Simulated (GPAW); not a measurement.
# IrO2: what the settings do to the optical spectrum

Aim: to see which settings the spectrum of IrO2 depends on, and what each costs. The cell comes from an older database entry, whose edges can differ from later determinations, mostly by under a per cent.

Main program and level: GPAW 26.7.0; DFT, LDA, plane-wave PAW (GPAW data sets), scalar-relativistic, RPA, optical limit.

**1. Set-up**

The structure is tetragonal, space group P4_2/mnm (No. 136). Conventional cell: a = 4.505 Å, b = 4.505 Å, c = 3.159 Å, α = 90.00°, β = 90.00°, γ = 90.00°. Ir has 6 O at 1.96 to 2.00 Å nearest. O has 3 Ir at 1.96 to 2.00 Å nearest. Farther neighbours and most contacts between anions are not listed.

Coordinates:

```
Ir O
1.0
     4.50510    0.00000    0.00000
     0.00000    4.50510    0.00000
     0.00000    0.00000    3.15860
Ir O
2 4
Cartesian
  2.2525 2.2525 1.5793
  0.0000 0.0000 0.0000
  3.6388 0.8663 1.5793
  3.1189 3.1189 0.0000
  0.8663 3.6388 1.5793
  1.3862 1.3862 0.0000
```

**2. Ground state**

First the ground state: is it a metal or has it a gap?

This step: DFT, LDA, plane-wave PAW (GPAW data sets), scalar-relativistic, ground state (GPAW 26.7.0).

Contents of gs.py:

```python
from ase import Atoms
from ase.dft.bandgap import bandgap
from gpaw import GPAW, PW, FermiDirac

atoms = Atoms(['Ir', 'Ir', 'O', 'O', 'O', 'O'],
              cell=[[4.505100000000, 0.000000000000, 0.000000000000],
                    [0.000000000000, 4.505100000000, 0.000000000000],
                    [0.000000000000, 0.000000000000, 3.158600000000]],
              scaled_positions=[[0.500000000000, 0.500000000000, 0.500000000000],
                                [0.000000000000, 0.000000000000, 0.000000000000],
                                [0.807700000000, 0.192300000000, 0.500000000000],
                                [0.692300000000, 0.692300000000, 0.000000000000],
                                [0.192300000000, 0.807700000000, 0.500000000000],
                                [0.307700000000, 0.307700000000, 0.000000000000]],
              pbc=[True, True, True])
atoms.calc = GPAW(mode=PW(400), xc='LDA', kpts={'size': (5, 5, 7), 'gamma': True},
                  occupations=FermiDirac(0.05), maxiter=150, txt='gs.txt')
print('energy (eV)', atoms.get_potential_energy())
print('Fermi level (eV)', atoms.calc.get_fermi_level())
print('valence electrons', atoms.calc.get_number_of_electrons())
print('gap (eV)', bandgap(atoms.calc, output=None)[0])
print('direct gap (eV)', bandgap(atoms.calc, direct=True, output=None)[0])
atoms.calc.write('gs.gpw')
```

On the command line:

```
> OMP_NUM_THREADS=1 python gs.py
```

Numbers of over 12 decimals in the logs are rounded to 6 here.

The log of the run:

```text
__  _  _
 | _ |_)|_||  |
 |__||  | ||/\| - 26.7.0

Versions:
  Python: 3.12.14
  ASE:    3.29.0
  Numpy:  2.5.5
  Scipy:  1.18.1
  Libxc:  7.0.0

Input parameters:
  mode=PW(ecut=400.0),
  kpts=MonkhorstPack(size=(5, 5, 7), gamma=True),
  maxiter=150,
  occupations=Occupations(name='fermi-dirac', width=0.05, fixmagmom=False),
  xc=XC(name='LDA')

Diagonalizing LCAO Hamiltonian
Converting LCAO to pw mode
[...]
|          0 |       -41.909 |     2.000 |
|        ... |               |           |
|         19 |         5.610 |     2.000 |
|         20 |         5.610 |     2.000 |
[...]
|         34 |        16.727 |     0.000 |
|        ... |               |           |
|         36 |        25.020 |     0.000 |

No gap
No difference between direct/indirect transitions

--- standard output ---
energy (eV) -43.625940
Fermi level (eV) 8.618232
valence electrons 54.0
gap (eV) 0.0
direct gap (eV) 0.0
[key lines of the parts left out:]
Converged in 11 steps
Free energy:     -43.642639
dipole moment: (-16.424313, -16.424313, -29.370316)  # |e|*Ang
```

The job ended after 33 s (1 thread of Arm Neoverse V1, shared host; peak memory 0.18 GiB).

This run has no spin polarisation, although Ir can carry a moment.

This step gave:

- energy: -43.63 eV
- Fermi energy: 8.618 eV
- electrons: 54

There are states at the Fermi level within the smearing, so the occupations stay smeared and the carriers get a Drude term.

**3. Bands for the response**

The response needs many more empty bands than the density does.

This step: DFT, LDA, plane-wave PAW (GPAW data sets), scalar-relativistic, bands at fixed density (GPAW 26.7.0).

Contents of nscf.py:

```python
from ase.dft.bandgap import bandgap
from gpaw import GPAW, FermiDirac

calc = GPAW('gs.gpw').fixed_density(kpts={'size': (8, 8, 12), 'gamma': True}, nbands=56, convergence={'bands': 50},
                                    occupations=FermiDirac(0.05), txt='nscf.txt')
print('gap (eV)', bandgap(calc, output=None)[0])
print('direct gap (eV)', bandgap(calc, direct=True, output=None)[0])
print('top band over the Fermi level (eV)', min(calc.get_eigenvalues(kpt=k)[49] for k in range(len(calc.get_ibz_k_points()))) - calc.get_fermi_level())
calc.write('full.gpw', mode='all')
```

On the command line:

```
> OMP_NUM_THREADS=1 python nscf.py
```

The log of the run:

```text
Diagonalizing LCAO Hamiltonian
Converting LCAO to pw mode
convergence criteria:
- Maximum integral of absolute [eigenst]ate change: 4e-08 eV^2 / valence electron
maximum number of iterations: 150

SCF iterations
|iter     |      energy | eigst |  dens |
|iter:   1||             | +2.52 |       |
|iter:   2||             | +1.42 |       |
|iter:   3||             | +0.24 |       |
[...]
|iter:  11||             | -6.68 |       |
|iter:  12||             | -7.28 |       |
|iter:  13||             | -7.85c|       |
SCF steps: 13
  __  _  _
 | _ |_)|_||  |
 |__||  | ||/\| - 26.7.0

Versions:
  Python: 3.12.14
  ASE:    3.29.0
  Numpy:  2.5.5
  Scipy:  1.18.1
  Libxc:  7.0.0

Input parameters:
  mode=PW(ecut=400.0),
  convergence={'bands': 50},
  gpts=array([21, 21, 15]),
  kpts=MonkhorstPack(size=(8, 8, 12), gamma=True),
  maxiter=150,
  nbands=56,
  occupations=Occupations(name='fermi-dirac', width=0.05, fixmagmom=False),
  parallel={},
  xc=XC(name='LDA')

--- standard output ---
gap (eV) 0.0
direct gap (eV) 0.0
top band over the Fermi level (eV) 22.150282
```

Elapsed: 3.4 min, on 1 thread; peak memory 0.37 GiB.

**4. Dielectric function, RPA**

Local fields let the induced charge screen the field inside the cell, which as a rule lowers ε, most along directions where the density is uneven.

This step: DFT, LDA, plane-wave PAW (GPAW data sets), scalar-relativistic, RPA, optical limit (GPAW 26.7.0).

Contents of df.py:

```python
from gpaw.response.df import DielectricFunction

df = DielectricFunction('full.gpw', frequencies={'type': 'nonlinear', 'domega0': 0.03, 'omega2': 8},
                        ecut=50,
                        eta=0.15,
                        nbands=50,
                        rate=0.05,
                        txt='df.txt')
for direction in ['x', 'z']:
    df.get_dielectric_function(xc='RPA', direction=direction, filename=f'df_{direction}.csv')
```

On the command line:

```
> OMP_NUM_THREADS=1 python df.py
```

The log of the run:

```text
Using integrator: PointIntegrator
NonLinearFrequencyDescriptor(from 0.000 to 76.487 eV, 515 points)
Nonperiodic BCs:  [False False False]
Using integrator: PointIntegrator
NonLinearFrequencyDescriptor(from 0.000 to 76.487 eV, 515 points)
Nonperiodic BCs:  [False False False]
Using integrator: PointIntegrator

Calculating chi0 body with:
    Ground state adapter containing:
    Number of spins: 1
    Number of kpoints: 768
    Number of irreducible kpoints: 147
    Number of completely occupied states: 25
    Number of partially occupied states: 28

[...]
Integral kind: spectral function wings

Calculating drude chi0 with:
    Number of frequency points:515
    Plasma frequency decay rate: 0.05 eV

    Ground state adapter containing:
    Number of spins: 1
    Number of kpoints: 768
    Number of irreducible kpoints: 147
    Number of completely occupied states: 25
    Number of partially occupied states: 28

Symmetries of q_c:
    Direct symmetries (Uq -> q): 8
    Indirect symmetries (TUq -> q): 0
In total 8 allowed symmetries.

147 groups of equivalent kpoints. 80.859375% reduction.

Integral kind: intraband
Plasma frequency:
[[3.22+0.j 0.08-0.j 0.  +0.j]
 [0.08-0.j 3.22+0.j 0.  +0.j]
 [0.  +0.j 0.  +0.j 2.69+0.j]]
```

It took 40 s on 1 thread; peak memory 0.3 GiB.

The Im ε has structure finer than the step of the table below, so its rows give means over 1 eV, whole bins alone (the curve runs from 0.305 to 22.0 eV). Peaks (eV: height): E ∥ x 3.4: 5.99, 4.5: 5.38, 6.9: 6.71; E ∥ z 6.2: 8.73.

Sum at mesh points, not converged in k. Im ε against photon energy; means over each step:

| photon energy (eV) | E ∥ x | E ∥ z |
| --- | --- | --- |
| 1 | 6.09 | 12.1 |
| 2 | 2.86 | 4.04 |
| 3 | 5.40 | 2.70 |
| 4 | 4.81 | 4.33 |
| 5 | 4.82 | 6.82 |
| 6 | 4.70 | 7.98 |
| 7 | 6.22 | 7.70 |
| 8 | 3.75 | 5.41 |
| 9 | 2.80 | 4.12 |
| 10 | 2.04 | 2.86 |
| 11 | 2.18 | 1.96 |
| 12 | 2.27 | 1.75 |
| 13 | 1.91 | 1.34 |
| 14 | 1.95 | 1.43 |
| 15 | 1.92 | 1.77 |
| 16 | 1.98 | 2.40 |
| 17 | 1.82 | 2.60 |
| 18 | 1.84 | 2.15 |
| 19 | 1.46 | 1.73 |
| 20 | 1.29 | 1.37 |
| 21 | 1.19 | 1.13 |

**5. ALDA kernel**

The adiabatic LDA kernel adds short-range exchange and correlation to the response; in crystals it binds no excitons.

This step: DFT, LDA, plane-wave PAW (GPAW data sets), scalar-relativistic, linear-response TDDFT with the ALDA kernel, optical limit (GPAW 26.7.0).

df.py, as its differences from that of step 4:

```diff
@@ -8,3 +8,3 @@
                         txt='df.txt')
-for direction in ['x', 'z']:
-    df.get_dielectric_function(xc='RPA', direction=direction, filename=f'df_{direction}.csv')
+for direction in ['x']:
+    df.get_dielectric_function(xc='ALDA', direction=direction, filename=f'df_{direction}.csv')
```

On the command line:

```
> OMP_NUM_THREADS=1 python df.py
```

The log of the run:

```text
Using integrator: PointIntegrator
NonLinearFrequencyDescriptor(from 0.000 to 76.487 eV, 515 points)
Nonperiodic BCs:  [False False False]
Using integrator: PointIntegrator
NonLinearFrequencyDescriptor(from 0.000 to 76.487 eV, 515 points)
Nonperiodic BCs:  [False False False]
Using integrator: PointIntegrator

Calculating chi0 body with:
    Ground state adapter containing:
    Number of spins: 1
    Number of kpoints: 768
    Number of irreducible kpoints: 147
    Number of completely occupied states: 25
    Number of partially occupied states: 28

[...]
Integral kind: spectral function wings

Calculating drude chi0 with:
    Number of frequency points:515
    Plasma frequency decay rate: 0.05 eV

    Ground state adapter containing:
    Number of spins: 1
    Number of kpoints: 768
    Number of irreducible kpoints: 147
    Number of completely occupied states: 25
    Number of partially occupied states: 28

Symmetries of q_c:
    Direct symmetries (Uq -> q): 8
    Indirect symmetries (TUq -> q): 0
In total 8 allowed symmetries.

147 groups of equivalent kpoints. 80.859375% reduction.

Integral kind: intraband
Plasma frequency:
[[3.22+0.j 0.08-0.j 0.  +0.j]
 [0.08-0.j 3.22+0.j 0.  +0.j]
 [0.  +0.j 0.  +0.j 2.69+0.j]]
```

It took 42 s on 1 thread; peak memory 0.74 GiB.

The Im ε has structure finer than the step of the table below, so its rows give means over 0.5 eV, whole bins alone (the curve runs from 0.305 to 22.0 eV). Peaks (eV: height): base run 3.43: 5.99, 4.47: 5.38, 6.93: 6.71; ALDA kernel 3.43: 5.97, 4.47: 5.39, 6.93: 6.67.

The runs together. Table of Im ε by photon energy; means over each step:

| photon energy (eV) | base run | ALDA kernel |
| --- | --- | --- |
| 1.0 | 5.08 | 5.08 |
| 1.5 | 3.63 | 3.63 |
| 2.0 | 2.67 | 2.67 |
| 2.5 | 3.72 | 3.72 |
| 3.0 | 5.62 | 5.59 |
| 3.5 | 5.65 | 5.63 |
| 4.0 | 4.32 | 4.32 |
| 4.5 | 5.06 | 5.07 |
| 5.0 | 4.84 | 4.87 |
| 5.5 | 4.75 | 4.77 |
| 6.0 | 4.56 | 4.56 |
| 6.5 | 5.09 | 5.09 |
| 7.0 | 6.47 | 6.44 |
| 7.5 | 5.89 | 5.84 |
| 8.0 | 3.43 | 3.40 |
| 8.5 | 2.97 | 2.98 |
| 9.0 | 2.87 | 2.91 |
| 9.5 | 2.32 | 2.37 |
| 10.0 | 1.98 | 2.05 |
| 10.5 | 1.99 | 2.08 |
| 11.0 | 2.23 | 2.35 |
| 11.5 | 2.28 | 2.38 |
| 12.0 | 2.35 | 2.41 |
| 12.5 | 2.00 | 2.04 |
| 13.0 | 1.91 | 1.98 |
| 13.5 | 1.91 | 1.99 |
| 14.0 | 1.93 | 2.03 |
| 14.5 | 1.99 | 2.07 |
| 15.0 | 1.90 | 1.96 |
| 15.5 | 1.97 | 2.05 |
| 16.0 | 1.99 | 2.09 |
| 16.5 | 1.85 | 1.94 |
| 17.0 | 1.82 | 1.91 |
| 17.5 | 1.92 | 2.02 |
| 18.0 | 1.87 | 1.95 |
| 18.5 | 1.65 | 1.73 |
| 19.0 | 1.46 | 1.53 |
| 19.5 | 1.27 | 1.37 |
| 20.0 | 1.28 | 1.43 |
| 20.5 | 1.31 | 1.31 |
| 21.0 | 1.19 | 1.21 |
| 21.5 | 1.14 | 1.17 |

**6. Fewer bands**

Transitions reach only as high as the empty bands summed, and the bands left out also lower the static response.

This step: DFT, LDA, plane-wave PAW (GPAW data sets), scalar-relativistic, RPA, optical limit (GPAW 26.7.0).

Contents of df.py:

```python
from gpaw.response.df import DielectricFunction

df = DielectricFunction('full.gpw', frequencies={'type': 'nonlinear', 'domega0': 0.03, 'omega2': 8},
                        ecut=50,
                        eta=0.15,
                        nbands=34,
                        rate=0.05,
                        txt='df.txt')
for direction in ['x']:
    df.get_dielectric_function(xc='RPA', direction=direction, filename=f'df_{direction}.csv')
```

On the command line:

```
> OMP_NUM_THREADS=1 python df.py
```

The log of the run:

```text
Using integrator: PointIntegrator
NonLinearFrequencyDescriptor(from 0.000 to 61.537 eV, 491 points)
Nonperiodic BCs:  [False False False]
Using integrator: PointIntegrator
NonLinearFrequencyDescriptor(from 0.000 to 61.537 eV, 491 points)
Nonperiodic BCs:  [False False False]
Using integrator: PointIntegrator

Calculating chi0 body with:
    Ground state adapter containing:
    Number of spins: 1
    Number of kpoints: 768
    Number of irreducible kpoints: 147
    Number of completely occupied states: 25
    Number of partially occupied states: 28

[...]
Integral kind: spectral function wings

Calculating drude chi0 with:
    Number of frequency points:491
    Plasma frequency decay rate: 0.05 eV

    Ground state adapter containing:
    Number of spins: 1
    Number of kpoints: 768
    Number of irreducible kpoints: 147
    Number of completely occupied states: 25
    Number of partially occupied states: 28

Symmetries of q_c:
    Direct symmetries (Uq -> q): 8
    Indirect symmetries (TUq -> q): 0
In total 8 allowed symmetries.

147 groups of equivalent kpoints. 80.859375% reduction.

Integral kind: intraband
Plasma frequency:
[[3.22+0.j 0.08-0.j 0.  +0.j]
 [0.08-0.j 3.22+0.j 0.  +0.j]
 [0.  +0.j 0.  +0.j 2.69+0.j]]
```

Wall time 21 s (1 thread); peak memory 0.3 GiB.

The runs together. Im ε against photon energy; read off at these points:

| photon energy (eV) | base run | fewer bands |
| --- | --- | --- |
| 0.50 | 15.6 | 15.6 |
| 1.00 | 4.73 | 4.73 |
| 1.50 | 3.69 | 3.70 |
| 2.00 | 2.68 | 2.69 |
| 2.50 | 3.45 | 3.45 |
| 2.86 | 5.93 | 5.91 |
| 3.00 | 5.70 | 5.68 |
| 3.43 | 5.99 | 5.94 |
| 3.50 | 5.94 | 5.89 |
| 4.00 | 4.11 | 4.09 |
| 4.50 | 5.33 | 5.33 |
| 5.00 | 5.09 | 5.13 |
| 5.50 | 4.92 | 4.97 |
| 5.56 | 4.95 | 5.00 |
| 6.00 | 4.44 | 4.45 |
| 6.50 | 5.01 | 4.94 |
| 6.93 | 6.71 | 6.59 |
| 7.00 | 6.48 | 6.37 |
| 7.50 | 6.16 | 6.09 |
| 8.00 | 3.35 | - |
| 8.50 | 2.97 | - |
| 9.00 | 2.86 | - |
| 9.50 | 2.28 | - |
| 10.00 | 1.97 | - |
| 10.50 | 1.98 | - |
| 11.00 | 2.26 | - |
| 11.50 | 2.25 | - |
| 12.00 | 2.39 | - |
| 12.50 | 1.95 | - |
| 13.00 | 1.91 | - |
| 13.50 | 1.89 | - |
| 14.00 | 1.91 | - |
| 14.50 | 2.01 | - |
| 15.00 | 1.89 | - |
| 15.50 | 1.99 | - |
| 16.00 | 1.97 | - |
| 16.50 | 1.83 | - |
| 17.00 | 1.82 | - |
| 17.50 | 1.92 | - |
| 18.00 | 1.87 | - |
| 18.50 | 1.65 | - |
| 19.00 | 1.48 | - |
| 19.50 | 1.27 | - |
| 20.00 | 1.27 | - |
| 20.50 | 1.29 | - |
| 21.00 | 1.20 | - |
| 21.50 | 1.13 | - |
| 22.00 | 1.20 | - |

**7. Carrier damping, 0.4 eV**

The Drude term's damping is changed.

df.py, as its differences from that of step 6:

```diff
@@ -5,4 +5,4 @@
                         eta=0.15,
-                        nbands=34,
-                        rate=0.05,
+                        nbands=50,
+                        rate=0.4,
                         txt='df.txt')
```

On the command line:

```
> OMP_NUM_THREADS=1 python df.py
```

The log of the run:

```text
Using integrator: PointIntegrator
NonLinearFrequencyDescriptor(from 0.000 to 76.487 eV, 515 points)
Nonperiodic BCs:  [False False False]
Using integrator: PointIntegrator
NonLinearFrequencyDescriptor(from 0.000 to 76.487 eV, 515 points)
Nonperiodic BCs:  [False False False]
Using integrator: PointIntegrator

Calculating chi0 body with:
    Ground state adapter containing:
    Number of spins: 1
    Number of kpoints: 768
    Number of irreducible kpoints: 147
    Number of completely occupied states: 25
    Number of partially occupied states: 28

[...]
Integral kind: spectral function wings

Calculating drude chi0 with:
    Number of frequency points:515
    Plasma frequency decay rate: 0.4 eV

    Ground state adapter containing:
    Number of spins: 1
    Number of kpoints: 768
    Number of irreducible kpoints: 147
    Number of completely occupied states: 25
    Number of partially occupied states: 28

Symmetries of q_c:
    Direct symmetries (Uq -> q): 8
    Indirect symmetries (TUq -> q): 0
In total 8 allowed symmetries.

147 groups of equivalent kpoints. 80.859375% reduction.

Integral kind: intraband
Plasma frequency:
[[3.22+0.j 0.08-0.j 0.  +0.j]
 [0.08-0.j 3.22+0.j 0.  +0.j]
 [0.  +0.j 0.  +0.j 2.69+0.j]]
```

Run time: 39 s. Hardware: 1 thread; peak memory 0.3 GiB.

The runs together. Im ε against photon energy; read off at these points:

| photon energy (eV) | base run | carrier damping, 0.4 eV |
| --- | --- | --- |
| 0.50 | 15.6 | - |
| 1.00 | 4.73 | - |
| 1.50 | 3.69 | 5.53 |
| 2.00 | 2.68 | 3.51 |
| 2.50 | 3.45 | 3.89 |
| 2.86 | 5.93 | 6.22 |
| 3.00 | 5.70 | 5.95 |
| 3.43 | 5.99 | 6.16 |
| 3.50 | 5.94 | 6.11 |
| 4.00 | 4.11 | 4.22 |
| 4.50 | 5.33 | 5.41 |
| 5.00 | 5.09 | 5.15 |
| 5.50 | 4.92 | 4.96 |
| 5.56 | 4.95 | 4.99 |
| 6.00 | 4.44 | 4.47 |
| 6.50 | 5.01 | 5.04 |
| 6.93 | 6.71 | 6.73 |
| 7.00 | 6.48 | 6.50 |
| 7.50 | 6.16 | 6.18 |
| 8.00 | 3.35 | 3.37 |
| 8.50 | 2.97 | 2.98 |
| 9.00 | 2.86 | 2.87 |
| 9.50 | 2.28 | 2.29 |
| 10.00 | 1.97 | 1.97 |
| 10.50 | 1.98 | 1.99 |
| 11.00 | 2.26 | 2.27 |
| 11.50 | 2.25 | 2.25 |
| 12.00 | 2.39 | 2.39 |
| 12.50 | 1.95 | 1.95 |
| 13.00 | 1.91 | 1.92 |
| 13.50 | 1.89 | 1.90 |
| 14.00 | 1.91 | 1.92 |
| 14.50 | 2.01 | 2.01 |
| 15.00 | 1.89 | 1.89 |
| 15.50 | 1.99 | 1.99 |
| 16.00 | 1.97 | 1.97 |
| 16.50 | 1.83 | 1.83 |
| 17.00 | 1.82 | 1.82 |
| 17.50 | 1.92 | 1.92 |
| 18.00 | 1.87 | 1.87 |
| 18.50 | 1.65 | 1.65 |
| 19.00 | 1.48 | 1.48 |
| 19.50 | 1.27 | 1.27 |
| 20.00 | 1.27 | 1.27 |
| 20.50 | 1.29 | 1.29 |
| 21.00 | 1.20 | 1.20 |
| 21.50 | 1.13 | 1.13 |
| 22.00 | 1.20 | 1.20 |

The most distinct maxima of the Im ε (base run) lie at 3.43, 4.47 and 6.93 eV, the highest at 6.93 eV. 

**8. What came out**

**Reading.** The carriers' damping of 0.05 eV is typed, not computed; it shapes the response at the lowest energies. The run has no spin polarisation; magnetic order or correlation, untested here, could change the spectrum. Spin-orbit coupling is left out although heavy atoms are present. The curves end at 22 eV, about where the summed bands run out. In this version of GPAW the matrix elements of the optical limit are incomplete, which can lower ε − 1 by up to a tenth where first-row anions or d states rule, and shift it by more in d metals. GPAW's carrier term has the form −ωp²/(ω + i·rate)², which damps like twice the rate and fails at low energy, so the curves leave the lowest energies out. In the base run the sum runs over mesh points 0.17 Å⁻¹ apart with no interpolation, so peaks are partly noise of the mesh, and the Drude plasma energy, a sum over the Fermi surface, isn't converged.

[Machine, clock and banner lines and Python warnings are left out of the logs.]

[Logs are printed without paths, hosts, clocks, repeated set-up lines and the standing remarks that a program may print on its own settings, such as how far it seeks lower states.]

[Hosts, paths, dates, database ids (printed as entryN), source tags and the programs' standing remarks are cut or masked in the printed files.]
